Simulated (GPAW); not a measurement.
## O K ELNES/XANES of KBiO3 (Pm-3m) from DFT

What does one-electron theory with a core hole give for the O K edge of KBiO3 (Pm-3m)?

Method: X-ray absorption from dipole matrix elements to empty bands, plane-wave PAW LDA, without spin-orbit coupling, in GPAW 26.7.0.

## (1) The structure

Symmetry: Pm-3m, No. 221, cubic system. Conventional cell: a = 4.284 Å, b = 4.284 Å, c = 4.284 Å, α = 90.00°, β = 90.00°, γ = 90.00°. Bi has 6 O at 2.14 Å nearest. K has 12 O at 3.03 Å nearest. O has 2 Bi at 2.14 Å and 4 K at 3.03 Å nearest. Farther neighbours and most contacts between anions are not listed.

Structure file:

```xyz
5
Lattice="4.2842 0.0000 0.0000 0.0000 4.2842 0.0000 0.0000 0.0000 4.2842" Properties=species:S:1:pos:R:3 pbc="T T T"
Bi    2.1421    2.1421    2.1421
K     0.0000    0.0000    0.0000
O     0.0000    2.1421    2.1421
O     2.1421    0.0000    2.1421
O     2.1421    2.1421    0.0000
```

## (2) Ground state of the crystal

A plain self-consistent run shows whether there is a gap, which decides the set-up of the core-hole run.

Input file scf.py:

```python
import numpy as np
from ase import Atoms
from ase.parallel import parprint, paropen
from gpaw import GPAW, PW, FermiDirac, Mixer, MixerDif, setup_paths
from gpaw.test import gen
setup_paths.insert(0, '.')
gen('O', name='nch1s', xcname='LDA', corehole=(1, 0, 0), write_xml=True)
from gpaw.mpi import world
world.barrier()

atoms = Atoms('BiKO3',
    cell=[[4.284204, 0, 0],
     [0, 4.284204, 0],
     [0, 0, 4.284204]],
    scaled_positions=[[0.5, 0.5, 0.5],
     [0, 0, 0],
     [0, 0.5, 0.5],
     [0.5, 0, 0.5],
     [0.5, 0.5, 0]],
    pbc=True)
atoms.calc = calc = GPAW(legacy_gpaw=True, mode=PW(500), xc='LDA', setups={2: 'nch1s'},
    kpts={'size': (6, 6, 6), 'gamma': True}, occupations=FermiDirac(0.05),
    charge=0, mixer=Mixer(0.1, 5, 50), maxiter=150,
    convergence={'density': 0.0001}, txt='scf.txt')
energy = atoms.get_potential_energy() + calc.get_reference_energy()
ef = calc.get_fermi_level()
out = dict(energy=energy, fermi=ef, forces=atoms.get_forces().tolist())
parprint(f'all-electron energy {energy:.4f} eV, Fermi level {ef:.4f} eV')
ev = np.array([[calc.get_eigenvalues(k, s) for k in range(len(calc.get_ibz_k_points()))] for s in range(calc.get_number_of_spins())])
out['homo'], out['lumo'], out['counts'] = ev[ev < ef].max(), ev[ev > ef].min(), sorted(set((ev < ef).sum((0, 2)).tolist()))
out['filled'] = (ev[:, 0] < ef).sum(1).tolist()
import json
with paropen('out.json', 'w') as f:
    json.dump(out, f)
```

Launch:

```sh
> OMP_NUM_THREADS=1 mpirun -n 2 gpaw python scf.py
```

Numbers of over 12 decimals in the logs are rounded to 6 here.

Log:

```text
Input parameters:
  convergence: {density: 0.0001}
  kpts: {gamma: True,
         size: (6, 6, 6)}
  maxiter: 150
  mixer: {backend: pulay,
          beta: 0.1,
          method: separate,
          nmaxold: 5,
          weight: 50}
  mode: {ecut: 500.0,
         name: pw}
  occupations: {fixmagmom: False,
                name: fermi-dirac,
                width: 0.05}
  setups: {2: nch1s}

Initialize ...

[... PAW data sets ...]

Reference energy: -606962.741865  # eV

Spin-paired calculation

[... convergence settings ...]
Symmetries present (total): 16
  [... symmetry matrices ...]

216 k-points: 6 x 6 x 6 Monkhorst-Pack grid + [1/12,1/12,1/12]
40 k-points in the irreducible part of the Brillouin zone
       k-points in crystal coordinates                weights
   0:     0.00000000    0.00000000    0.00000000          1/216
   1:     0.00000000    0.16666667    0.00000000          4/216
   2:     0.00000000    0.16666667    0.16666667          4/216
   3:     0.00000000    0.33333333    0.00000000          4/216
   4:     0.00000000    0.33333333    0.16666667          8/216
   5:     0.00000000    0.33333333    0.33333333          4/216
   6:     0.00000000    0.50000000    0.00000000          2/216
   7:     0.00000000    0.50000000    0.16666667          4/216
   8:     0.00000000    0.50000000    0.33333333          4/216
   9:     0.00000000    0.50000000    0.50000000          1/216
          ...
  39:     0.50000000    0.50000000    0.50000000          1/216

Wave functions: Plane wave expansion
  Cutoff energy: 500.000 eV
  Number of coefficients (min, max): 1980, 2016
  Pulay-stress correction: 0.000000 eV/Ang^3 (de/decut=0.000000)
  Using FFTW library
  Wavefunction extrapolation:
    Improved wavefunction reuse through dual PAW basis

Occupation numbers: Fermi-Dirac:
  width: 0.0500  # eV

Eigensolver
   Davidson(niter=2)

Densities:
  Coarse grid: 24*24*24 grid
  Fine grid: 48*48*48 grid
  Total Charge: 0.000000

Density mixing:
  Method: separate
  Backend: pulay
  Linear mixing parameter: 0.1
  old densities: 5
  Width of damping distribution: 1.1
  Damping of long wavelength oscillations: 50

[... Hamiltonian set-up ...]
Number of atoms: 5
Number of atomic orbitals: 26
Number of bands in calculation: 26
Number of valence electrons: 42
Bands to converge: occupied

... initialized

Initializing position-dependent things.

Density initialized from atomic densities
Creating initial wave functions:
  26 bands from LCAO basis set

Positions:
   0 Bi     2.142102    2.142102    2.142102    ( 0.0000,  0.0000,  0.0000)
   1 K      0.000000    0.000000    0.000000    ( 0.0000,  0.0000,  0.0000)
   2 O      0.000000    2.142102    2.142102    ( 0.0000,  0.0000,  0.0000)
   3 O      2.142102    0.000000    2.142102    ( 0.0000,  0.0000,  0.0000)
   4 O      2.142102    2.142102    0.000000    ( 0.0000,  0.0000,  0.0000)

Unit cell:
           periodic     x           y           z      points  spacing
  1. axis:    yes    4.284204    0.000000    0.000000    24     0.1785
  2. axis:    yes    0.000000    4.284204    0.000000    24     0.1785
  3. axis:    yes    0.000000    0.000000    4.284204    24     0.1785

  Lengths:   4.284204   4.284204   4.284204
  Angles:   90.000000  90.000000  90.000000

Effective grid spacing dv^(1/3) = 0.1785

iter:   1   -32.408990
iter:   2   -30.704045   -1.02  -0.97
iter:   3   -29.188373   -0.85  -1.09
iter:   4   -29.160046   -1.64  -1.46
iter:   5   -29.089102   -2.16  -1.83
iter:   6   -29.083207   -3.74  -2.33
iter:   7   -29.080414c  -3.29  -2.46
iter:   8   -29.080309c  -3.97  -2.82
iter:   9   -29.079833c  -4.41  -2.89
iter:  10   -29.079801c  -5.22  -3.33
iter:  11   -29.079801c  -6.55  -3.77
iter:  12   -29.079796c  -6.89  -3.76
iter:  13   -29.079790c  -6.05  -3.80
iter:  14   -29.079790c  -7.14  -4.09c
iter:  15   -29.079793c  -6.90  -4.33c
iter:  16   -29.079790c  -7.36  -4.28c
iter:  17   -29.079790c  -8.45c -4.59c

Converged after 17 iterations.

Dipole moment: (0.000000, 0.000000, 0.000000) |e|*Ang

Energy contributions relative to reference atoms: (reference = -606962.741865)

Kinetic:        +23.778874
Potential:      -18.506493
External:        +0.000000
XC:             -31.650811
Entropy (-ST):   -0.018491
Local:           -2.692114
SIC:             +0.000000
--------------------------
Free energy:    -29.089036
Extrapolated:   -29.079790

Showing only first 2 kpts
 Kpt  Band  Eigenvalues  Occupancy
  0    19      2.49167    2.00000
  0    20      2.49167    2.00000
  0    21      2.49167    2.00000
  0    22      9.43826    0.00000

  1    19      2.46286    2.00000
  1    20      2.46286    2.00000
  1    21      2.57461    1.99999
  1    22      9.82501    0.00000

Fermi level: 3.21259

No gap
No difference between direct/indirect transitions

Forces in eV/Ang:
  0 Bi    0.00000    0.00000    0.00000
  1 K     0.00000   -0.00000    0.00000
  2 O     0.00000    0.00000    0.00000
  3 O    -0.00000    0.00000    0.00000
  4 O     0.00000    0.00000    0.00000
Scalar-relativistic atomic LDA calculation for O (Oxygen, Z=8)
Core hole in 1s state (1s occupation: 2.0)
300 radial gridpoints.
|------------------------------------------------|
|------------------------------------------------|
[... the atom generator's iteration count ...]

Energy contributions:
-------------------------
Kinetic:      +74.266897
XC:            -7.772280
Potential:   -141.018865
-------------------------
Total:        -74.524248

state      eigenvalue         ekin         rmax
-----------------------------------------------
1s^2.0 :   -18.772897    28.821965        0.130
2s^2.0 :    -0.872866     3.204810        0.874
2p^4.0 :    -0.337925     2.553337        0.813
-----------------------------------------------
(units: Bohr and Hartree)

Generating PAW setup
Kinetic energy of the core from tauc = 57.689706
Cutoffs:
rc(s)=1.300
rc(p)=1.130
rc(d)=1.170
rc(vbar)=1.300
rc(comp)=1.260
rc(nct)=1.300

Kinetic energy of the core states: 57.643930
Charge: 0.0
Core electrons: 2.0
Valence electrons: 6.0
Pseudo-core charge: 0.000776
Shape function alpha=6.299
Pseudo-electron charge 5.666261
state    eigenvalue         norm
--------------------------------
2s(2) :    -0.872866     1.079797
*s    :     0.127134
2p(4) :    -0.337925     0.876472
*p    :     0.662075
*d    :     0.000000
--------------------------------

Diagonalizing with gridspacing h=0.050

state   all-electron     PAW
-------------------------------
2s:      -0.872866    -0.873954
2p:      -0.337925    -0.341740
*d:                    0.050276
*f:                    0.077289
-------------------------------
all-electron energy -606991.8217 eV, Fermi level 3.2126 eV
```

The job ended after 27 s (2 MPI ranks of Arm Neoverse V1, shared host; peak memory 0.22 GiB; 55 s of CPU time).

The mesh shows no gap, so the system is treated as a metal and the core electron is put at the Fermi level (neutral cell).

## (3) Spectrum without a core hole, O atom 3

Without a hole the spectrum is the empty density of states of the right symmetry on the absorber, weighted by matrix elements. It needs only the small cell and serves as the baseline. The data set with a hole of occupation 0 only carries the core orbital.

The absorber has 2 Bi at 2.14 Å (linear, site symmetry 4/mmm).

Input file xas.py:

```python
import numpy as np
from ase import Atoms
from ase.parallel import parprint, paropen
from gpaw import GPAW, PW, FermiDirac, Mixer, MixerDif, setup_paths
from gpaw.test import gen
setup_paths.insert(0, '.')
gen('O', name='nch1s', xcname='LDA', corehole=(1, 0, 0), write_xml=True)
from gpaw.mpi import world
world.barrier()

atoms = Atoms('BiKO3',
    cell=[[4.284204, 0, 0],
     [0, 4.284204, 0],
     [0, 0, 4.284204]],
    scaled_positions=[[0.5, 0.5, 0.5],
     [0, 0, 0],
     [0, 0.5, 0.5],
     [0.5, 0, 0.5],
     [0.5, 0.5, 0]],
    pbc=True)
atoms.calc = calc = GPAW(legacy_gpaw=True, mode=PW(500), xc='LDA', setups={2: 'nch1s'},
    kpts={'size': (8, 8, 8), 'gamma': True}, occupations=FermiDirac(0.1),
    charge=0, mixer=Mixer(0.1, 5, 50), maxiter=150,
    convergence={'density': 0.0001}, txt='scf.txt')
energy = atoms.get_potential_energy() + calc.get_reference_energy()
ef = calc.get_fermi_level()
out = dict(energy=energy, fermi=ef, forces=atoms.get_forces().tolist())
parprint(f'all-electron energy {energy:.4f} eV, Fermi level {ef:.4f} eV')
ev = np.array([[calc.get_eigenvalues(k, s) for k in range(len(calc.get_ibz_k_points()))] for s in range(calc.get_number_of_spins())])
out['homo'], out['lumo'], out['counts'] = ev[ev < ef].max(), ev[ev > ef].min(), sorted(set((ev < ef).sum((0, 2)).tolist()))
out['filled'] = (ev[:, 0] < ef).sum(1).tolist()

from ase.units import Ha
from gpaw.xas import dipole_matrix_elements
nb = int(calc.get_number_of_electrons() / 2) + 50
top, nb = nb, nb + 8 + nb // 12
nscf = calc.fixed_density(kpts={'size': (5, 5, 5), 'gamma': True}, nbands=nb,
    convergence={'bands': top, 'eigenstates': 1e-5}, maxiter=60, txt='nscf.txt')
cell = atoms.cell.array
ops = [cell.T @ U.T @ np.linalg.inv(cell.T) for U in nscf.wfs.kd.symmetry.op_scc]
E = np.arange(-25, 34, 0.1)
fwhm = np.interp(E, [4, 25], [0.9, 3.5])
Y, X, zero, highest = 0, 0, 1e9, 1e9
for spin in range(nscf.get_number_of_spins()):
    wfs = nscf.wfs
    A = dipole_matrix_elements(wfs.setups[2])
    eps = np.zeros((wfs.kd.nibzkpts, nb))
    d = np.zeros((3, A.shape[1], wfs.kd.nibzkpts, nb), complex)
    for kpt in wfs.kpt_u:
        if kpt.s == spin and 2 in kpt.P_ani:
            eps[kpt.k] = kpt.eps_n * Ha
            d[:, :, kpt.k] = (kpt.weight * wfs.nspins / 2) ** 0.5 * np.inner(A, kpt.P_ani[2])
    world.sum(eps)
    world.sum(d)
    T = np.einsum('amkn,bmkn->abkn', d, d.conj()).real
    T = sum(np.einsum('ai,ijkn,bj->abkn', R, T, R) for R in ops) / len(ops)
    empty = eps > ef
    zero, highest = min(zero, eps[empty].min()), min(highest, eps[:, top - 1].min())
    lines = [(eps, T, empty)] if spin == 0 else lines + [(eps, T, empty)]
for eps, T, empty in lines:
    f = np.einsum('aakn->akn', T).reshape(3, -1)
    x = eps.ravel() - zero
    w = np.interp(x, E, fwhm) / 2.35482
    g = np.exp(-0.5 * ((E[:, None] - x) / w) ** 2) / (w * (2 * np.pi) ** 0.5)
    Y = Y + (f * empty.ravel()) @ g.T
    X = X + (f * ~empty.ravel()) @ g.T
out.update(E=E.round(2).tolist(), xas=Y.tolist(), xes=X.tolist(), zero=zero, valid=highest - zero, nk=len(eps), nb=nb)
for i in range(0, len(E), 10):
    parprint(f'{E[i]:7.2f}', *(f'{v:10.3e}' for v in Y[:, i]))
import json
with paropen('out.json', 'w') as f:
    json.dump(out, f)
```

Launch:

```sh
> OMP_NUM_THREADS=1 mpirun -n 2 gpaw python xas.py
```

Log:

```text
Input parameters:
  convergence: {density: 0.0001}
  kpts: {gamma: True,
         size: (8, 8, 8)}
  maxiter: 150
  mixer: {backend: pulay,
          beta: 0.1,
          method: separate,
          nmaxold: 5,
          weight: 50}
  mode: {ecut: 500.0,
         name: pw}
  occupations: {fixmagmom: False,
                name: fermi-dirac,
                width: 0.1}
  setups: {2: nch1s}

Initialize ...

[...]
*p    :     0.662075
*d    :     0.000000
--------------------------------

Diagonalizing with gridspacing h=0.050

state   all-electron     PAW
-------------------------------
2s:      -0.872866    -0.873954
2p:      -0.337925    -0.341740
*d:                    0.050276
*f:                    0.077289
-------------------------------
all-electron energy -606991.7982 eV, Fermi level 3.2732 eV
[...]
32.00  1.503e-04  6.380e-05  6.380e-05
  33.00  1.331e-04  6.241e-05  6.241e-05
[key lines of the parts left out:]
Converged after 15 iterations.
Dipole moment: (0.000000, 0.000000, 0.000000) |e|*Ang
Free energy:    -29.093134
Fermi level: 3.27316
```

Elapsed: 66 s, on 2 MPI ranks; peak memory 0.3 GiB; 2.2 min of CPU time.

The O K spectrum, O atom 3, no core hole (energy from the lowest empty level; intensity scaled to a mean of 1 over the first 20 eV):

| E (eV) | intensity |
| --- | --- |
| -2.0 | 0.00 |
| -1.5 | 0.00 |
| -1.0 | 0.01 |
| -0.5 | 0.10 |
| 0.0 | 0.24 |
| 0.5 | 0.26 |
| 1.0 | 1.02 |
| 1.5 | 1.69 |
| 2.0 | 1.04 |
| 2.5 | 1.24 |
| 3.0 | 0.80 |
| 3.5 | 0.26 |
| 4.0 | 0.05 |
| 4.5 | 0.01 |
| 5.0 | 0.07 |
| 5.5 | 0.29 |
| 6.0 | 0.80 |
| 6.5 | 1.37 |
| 7.0 | 1.59 |
| 7.5 | 1.65 |
| 8.0 | 1.94 |
| 8.5 | 2.41 |
| 9.0 | 2.72 |
| 9.5 | 2.57 |
| 10.0 | 2.14 |
| 10.5 | 1.84 |
| 11.0 | 1.60 |
| 11.5 | 1.33 |
| 12.0 | 1.12 |
| 12.5 | 1.01 |
| 13.0 | 0.91 |
| 13.5 | 0.75 |
| 14.0 | 0.54 |
| 14.5 | 0.37 |
| 15.0 | 0.29 |
| 15.5 | 0.30 |
| 16.0 | 0.35 |
| 16.5 | 0.43 |
| 17.0 | 0.53 |
| 17.5 | 0.63 |
| 18.0 | 0.73 |
| 18.5 | 0.83 |
| 19.0 | 0.90 |
| 19.5 | 0.94 |
| 20.0 | 0.92 |
| 20.5 | 0.85 |
| 21.0 | 0.75 |
| 21.5 | 0.64 |
| 22.0 | 0.56 |
| 22.5 | 0.52 |
| 23.0 | 0.51 |
| 23.5 | 0.52 |
| 24.0 | 0.54 |
| 24.5 | 0.57 |
| 25.0 | 0.60 |
| 25.5 | 0.65 |
| 26.0 | 0.71 |
| 26.5 | 0.79 |
| 27.0 | 0.87 |
| 27.5 | 0.95 |
| 28.0 | 1.02 |
| 28.5 | 1.08 |
| 29.0 | 1.12 |
| 29.5 | 1.16 |
| 30.0 | 1.18 |
| 30.5 | 1.19 |
| 31.0 | 1.19 |
| 31.5 | 1.18 |
| 32.0 | 1.15 |

Main maxima below 24 eV (height): 1.4 eV (1.70), 2.6 eV (1.24), 9.1 eV (2.73) and 19.6 eV (0.94). A K edge sees empty p states on the absorber.

The same matrix elements for filled bands give the O K emission of O atom 3 (ground-state approximation; energy from the lowest empty level, largest value 1):

| E (eV) | emission |
| --- | --- |
| -24.00 | 0.00 |
| -23.25 | 0.00 |
| -22.50 | 0.00 |
| -21.75 | 0.00 |
| -21.00 | 0.00 |
| -20.25 | 0.00 |
| -19.50 | 0.00 |
| -18.75 | 0.00 |
| -18.00 | 0.00 |
| -17.25 | 0.00 |
| -16.50 | 0.00 |
| -15.75 | 0.00 |
| -15.00 | 0.00 |
| -14.25 | 0.00 |
| -13.50 | 0.00 |
| -12.75 | 0.00 |
| -12.00 | 0.00 |
| -11.25 | 0.00 |
| -10.50 | 0.01 |
| -9.75 | 0.02 |
| -9.00 | 0.02 |
| -8.25 | 0.02 |
| -7.50 | 0.01 |
| -6.75 | 0.01 |
| -6.00 | 0.01 |
| -5.25 | 0.10 |
| -4.50 | 0.09 |
| -3.75 | 0.16 |
| -3.00 | 0.12 |
| -2.25 | 0.36 |
| -1.50 | 0.72 |
| -0.75 | 0.96 |
| 0.00 | 0.30 |
| 0.75 | 0.01 |
| 1.50 | 0.00 |
| 2.25 | 0.00 |
| 3.00 | 0.00 |

Emission maxima: -1.0 eV (1.00).

## (4) Reference energy of the supercell

The photon energy needs a difference of total energies, so the cell and mesh of the coming hole run are first run without a hole.

Edit scf.py of step 2 so:

```diff
@@ -10,14 +10,19 @@
 
-atoms = Atoms('BiKO3',
-    cell=[[4.284204, 0, 0],
-     [0, 4.284204, 0],
-     [0, 0, 4.284204]],
-    scaled_positions=[[0.5, 0.5, 0.5],
+atoms = Atoms('Bi2K2O6',
+    cell=[[4.284204, 0, 4.284204],
+     [0, 4.284204, 4.284204],
+     [-4.284204, 0, 4.284204]],
+    scaled_positions=[[0.25, 0.5, 0.75],
+     [0.75, 0.5, 0.25],
      [0, 0, 0],
+     [0.5, 0, 0.5],
+     [0, 0.5, 0],
+     [0.5, 0.5, 0.5],
+     [0.5, 0, 0],
+     [0, 0, 0.5],
      [0, 0.5, 0.5],
-     [0.5, 0, 0.5],
      [0.5, 0.5, 0]],
     pbc=True)
-atoms.calc = calc = GPAW(legacy_gpaw=True, mode=PW(500), xc='LDA', setups={2: 'nch1s'},
-    kpts={'size': (6, 6, 6), 'gamma': True}, occupations=FermiDirac(0.05),
+atoms.calc = calc = GPAW(legacy_gpaw=True, mode=PW(500), xc='LDA', setups={4: 'nch1s'},
+    kpts={'size': (4, 4, 4), 'gamma': True}, occupations=FermiDirac(0.1),
     charge=0, mixer=Mixer(0.1, 5, 50), maxiter=150,
```

Launch:

```sh
> OMP_NUM_THREADS=1 mpirun -n 2 gpaw python scf.py
```

Log:

```text
Input parameters:
  convergence: {density: 0.0001}
  kpts: {gamma: True,
         size: (4, 4, 4)}
  maxiter: 150
  mixer: {backend: pulay,
          beta: 0.1,
          method: separate,
          nmaxold: 5,
          weight: 50}
  mode: {ecut: 500.0,
         name: pw}
  occupations: {fixmagmom: False,
                name: fermi-dirac,
                width: 0.1}
  setups: {4: nch1s}

Initialize ...

[...]
2s(2) :    -0.872866     1.079797
*s    :     0.127134
2p(4) :    -0.337925     0.876472
*p    :     0.662075
*d    :     0.000000
--------------------------------

Diagonalizing with gridspacing h=0.050

state   all-electron     PAW
-------------------------------
2s:      -0.872866    -0.873954
2p:      -0.337925    -0.341740
*d:                    0.050276
*f:                    0.077289
-------------------------------
all-electron energy -1213983.6371 eV, Fermi level 3.2980 eV
[key lines of the parts left out:]
Converged after 15 iterations.
Dipole moment: (0.000000, 0.000000, 0.000000) |e|*Ang
Free energy:    -58.213527
Fermi level: 3.29800
```

Wall time 43 s (2 MPI ranks); peak memory 0.29 GiB; 86 s of CPU time.

Reference energy: -1213983.637 eV with the cores included.

[end of part 1 of 3]

[Banner, clock and machine lines of the logs are left out without a mark of their own.]

[Logs are printed without paths, hosts, clocks, repeated set-up lines and the standing remarks that a program may print on its own settings, such as how far it seeks lower states.]

[Hosts, paths, dates, database ids (printed as entryN), source tags and the programs' standing remarks are cut or masked in the printed files.]

[Lists of maxima count a maximum above −3 eV only where it reaches 4 % of the highest in the window and stands out from its surroundings by 2 % of it (1.5 % where it reaches 55 %); shoulders and weaker maxima are passed over, and of the rest the first, up to two pre-edge ones and the few strongest are named.]
